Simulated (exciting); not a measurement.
# Electron–core-hole interaction in the Tl L₃ spectrum of TlF, part 3 of 3

Aim: the Tl L₃ absorption edge of TlF with the electron–hole interaction treated explicitly, and what each term of the kernel does.

exciting sodium; X-ray absorption, core-level Bethe-Salpeter equation, exchange and statically screened direct term, Tamm-Dancoff, all-electron LAPW+lo LDA.

So far. Step 6 (Exchange alone): Maxima (height): 15.2 eV (0.94). The spectrum is that of the independent-particle run within 1 %. Step 7 (A changed run): Wall time by task: writepmatxs 12 s, scrcoulint 2.4 min, exccoulint 87 s, bse 1.6 s.

**8. Coarser mesh**

Changed against the first singlet run: k mesh from 4×4×2 to 2×2×2.

Input file input.xml:

```
<input>
  <title>TlF</title>
  <structure speciespath="." autormt="false" epslat="1.0e-5">
    <crystal>
      <basevect>7.1485126747 0.0000000000 0.0000000000</basevect>
      <basevect>0.0000000000 7.1485126747 0.0000000000</basevect>
      <basevect>0.0000000000 0.0000000000 11.5710198261</basevect>
    </crystal>
    <species speciesfile="Tl.xml" rmt="2.240">
      <atom coord="0.0000000000 0.5000000000 0.7461000000"/>
      <atom coord="0.5000000000 0.0000000000 0.2539000000"/>
    </species>
    <species speciesfile="F.xml" rmt="2.210">
      <atom coord="0.0000000000 0.5000000000 0.1426000000"/>
      <atom coord="0.5000000000 0.0000000000 0.8574000000"/>
    </species>
  </structure>
  <groundstate do="skip" xctype="LDA_PW" ngridk="4 4 3" rgkmax="7" gmaxvr="14" nempty="8" swidth="0.001" maxscl="100" epsengy="1e-5"/>
  <xs xstype="BSE" ngridk="2 2 2" ngridq="2 2 2" vkloff="0.097 0.273 0.493" rgkmax="7" nempty="35" gqmax="3" lmaxapwwf="5" lmaxemat="3" broad="0.10400" tevout="true">
    <energywindow intv="459.823 461.440" points="439"/>
    <screening screentype="full" nempty="59"/>
    <BSE xas="true" xasspecies="1" xasatom="1" xasedge="L3" bsetype="singlet" nstlxas="1 31"/>
    <qpointset>
      <qpoint>0 0 0</qpoint>
    </qpointset>
    <plan>
      <doonly task="xsgeneigvec"/>
      <doonly task="writepmatxs"/>
      <doonly task="scrgeneigvec"/>
      <doonly task="scrwritepmat"/>
      <doonly task="screen"/>
      <doonly task="scrcoulint"/>
    </plan>
  </xs>
</input>
```

Input file input.xml for the exchange start (cutoff and plan only):

```
  gqmax="2"
  <plan>
    <doonly task="exccoulint"/>
  </plan>
```

Input file input.xml for the last start (plan only):

```
  <plan>
    <doonly task="bse"/>
  </plan>
```

Command:

```console
$ OMP_NUM_THREADS=1 mpirun -n 2 exciting
$ OMP_NUM_THREADS=1 mpirun -n 2 exciting
$ OMP_NUM_THREADS=2 exciting
```

Numbers of over 12 decimals in the logs are rounded to 6 here.

Log:

```text
| EXCITING SODIUM started for task xsgeneigvec ( 301)                          =
One-shot GS runs for BSE calculations
One-shot GS runs for k+qmt/2 grids
Info(xsgeneigvec): Generating eigenvectors for Q-point      1
Info(xsgeneigvec): Generation of eigenvectors finished
| EXCITING SODIUM started for task writepmatxs ( 320)                          =
Info(writepmatxs): Momentum matrix elements finished
| EXCITING SODIUM started for task scrgeneigvec ( 401)                         =
One-shot GS runs for BSE calculations
One-shot GS runs for k+qmt/2 grids
[...]
Info(setup_bse_block): Setting up RR part of hamiltonian
Info(setup_bse_block): Singlet spin state
Info(bse): Diagonalizing RR Hamiltonian (TDA)
Info(bse): Invoking Lapack routine ZHEEVR
       992 eigen solutions found in the interval:
         i1=       1 i2=     992
Info(bse): Writing excition energies and oscillator strengths to text file.
Info(makespectrum_dist): Making spectrum using formula for coupling with time reversed AR basis.
Info(makespectrum_dist): Using formalism for vanishing momentum transfer.
Info(writederived): Writing quantities derived from the macroscopic dielectric function.
Info(bselauncher): Spectrum finished for iqmt=  1
Info(bselauncher): All done for BSE type singlet
```

Elapsed: 5.5 min, on 2 MPI ranks of Arm Neoverse V1, shared host.

These settings are cheaper. Against the singlet run the r.m.s. difference is 2 %. The highest maximum lies at 10.3 eV (1.00), against 10.5 eV (1.00). The first bright state moves from -1.29 to -1.54 eV. The lowest bare transition of this run lies at 0.24 eV, against 0.03. A coarse mesh samples few band energies, and it inflates the long-range part of the attraction.

| E (eV) | first run | this run |
| --- | --- | --- |
| -11.0 | 0.04 | 0.04 |
| -10.0 | 0.05 | 0.05 |
| -9.0 | 0.05 | 0.05 |
| -8.0 | 0.06 | 0.06 |
| -7.0 | 0.07 | 0.07 |
| -6.0 | 0.08 | 0.08 |
| -5.0 | 0.10 | 0.10 |
| -4.0 | 0.12 | 0.12 |
| -3.0 | 0.15 | 0.15 |
| -2.0 | 0.19 | 0.18 |
| -1.0 | 0.23 | 0.22 |
| 0.0 | 0.28 | 0.26 |
| 1.0 | 0.32 | 0.31 |
| 2.0 | 0.37 | 0.36 |
| 3.0 | 0.43 | 0.43 |
| 4.0 | 0.50 | 0.50 |
| 5.0 | 0.60 | 0.61 |
| 6.0 | 0.73 | 0.75 |
| 7.0 | 0.86 | 0.87 |
| 8.0 | 0.94 | 0.94 |
| 9.0 | 0.98 | 0.98 |
| 10.0 | 1.00 | 1.00 |
| 11.0 | 1.00 | 0.99 |
| 12.0 | 0.97 | 0.95 |
| 13.0 | 0.93 | 0.91 |
| 14.0 | 0.88 | 0.87 |
| 15.0 | 0.83 | 0.82 |
| 16.0 | 0.79 | 0.78 |
| 17.0 | 0.76 | 0.75 |
| 18.0 | 0.74 | 0.74 |
| 19.0 | 0.72 | 0.72 |
| 20.0 | 0.67 | 0.69 |

**9. From independent particles to the full kernel**

| level | curve passes 0.15 (eV) | highest maximum (eV) | its height |
| --- | --- | --- | --- |
| IP | -0.1 | 15.2 | 0.94 |
| RPA | -0.1 | 15.2 | 0.94 |
| singlet | -3.0 | 10.5 | 1.00 |

| E (eV) | IP | RPA | singlet |
| --- | --- | --- | --- |
| -11.0 | 0.03 | 0.03 | 0.04 |
| -10.0 | 0.03 | 0.03 | 0.05 |
| -9.0 | 0.04 | 0.04 | 0.05 |
| -8.0 | 0.04 | 0.04 | 0.06 |
| -7.0 | 0.05 | 0.05 | 0.07 |
| -6.0 | 0.05 | 0.05 | 0.08 |
| -5.0 | 0.06 | 0.06 | 0.10 |
| -4.0 | 0.07 | 0.07 | 0.12 |
| -3.0 | 0.08 | 0.08 | 0.15 |
| -2.0 | 0.10 | 0.10 | 0.19 |
| -1.0 | 0.13 | 0.13 | 0.23 |
| 0.0 | 0.15 | 0.15 | 0.28 |
| 1.0 | 0.19 | 0.19 | 0.32 |
| 2.0 | 0.22 | 0.22 | 0.37 |
| 3.0 | 0.25 | 0.25 | 0.43 |
| 4.0 | 0.28 | 0.28 | 0.50 |
| 5.0 | 0.32 | 0.32 | 0.60 |
| 6.0 | 0.37 | 0.37 | 0.73 |
| 7.0 | 0.45 | 0.45 | 0.86 |
| 8.0 | 0.55 | 0.55 | 0.94 |
| 9.0 | 0.65 | 0.65 | 0.98 |
| 10.0 | 0.74 | 0.74 | 1.00 |
| 11.0 | 0.81 | 0.81 | 1.00 |
| 12.0 | 0.88 | 0.88 | 0.97 |
| 13.0 | 0.92 | 0.92 | 0.93 |
| 14.0 | 0.93 | 0.93 | 0.88 |
| 15.0 | 0.94 | 0.94 | 0.83 |
| 16.0 | 0.93 | 0.93 | 0.79 |
| 17.0 | 0.92 | 0.92 | 0.76 |
| 18.0 | 0.92 | 0.92 | 0.74 |
| 19.0 | 0.93 | 0.93 | 0.72 |
| 20.0 | 0.93 | 0.93 | 0.67 |

**10. What came out**

```yaml
absorber_and_edge: Tl L₃, atom 1
surroundings: 1 F at 2.43 Å and 4 F at 2.76 Å (5-fold, site symmetry 4mm)
first_bright_state: -1.29 eV from the Kohn–Sham onset, on this mesh
highest_maximum: 10.5 eV
cost_of_the_bse_run: 25 min on 2 MPI ranks of Arm Neoverse V1, shared host; the last task ran on as many threads
```

Is a core exciton bound? Yes on this mesh: the first bright state (over 5 % of the brightest) lies at -1.29 eV from the Kohn–Sham onset. Exchange alone changes the independent-particle spectrum by 0.0 % r.m.s. A mesh of 32 points doesn't converge binding energies, and fine structure above the first lines is partly noise of the mesh. The kernel cutoff is low for a compact core orbital, so the effect of exchange is a lower bound. The zero comes from the unshifted 4×4×3 ground-state mesh; it is exact only where the band minimum lies on that mesh. The conduction states carry no spin here, so the exchange coupling to the spinor core hole is only partly held. This core level is treated alone, with no coupling to its spin–orbit partner. The Kohn–Sham onset, 12524 eV, is no photon energy (tabulated edge of the element: 12658 eV): the scale needs a rigid shift. Bands and screening come from semilocal DFT, whose small gap overscreens. Vibrations and energy-dependent lifetimes are left out. The structure is a published determination, not relaxed.

[Banner, clock and machine lines of the logs are left out without a mark of their own.]

[Logs are printed without paths, hosts, clocks, repeated set-up lines and the standing remarks that a program may print on its own settings, such as how far it seeks lower states.]

[Hosts, paths, dates, database ids (printed as entryN), source tags and the programs' standing remarks are cut or masked in the printed files.]
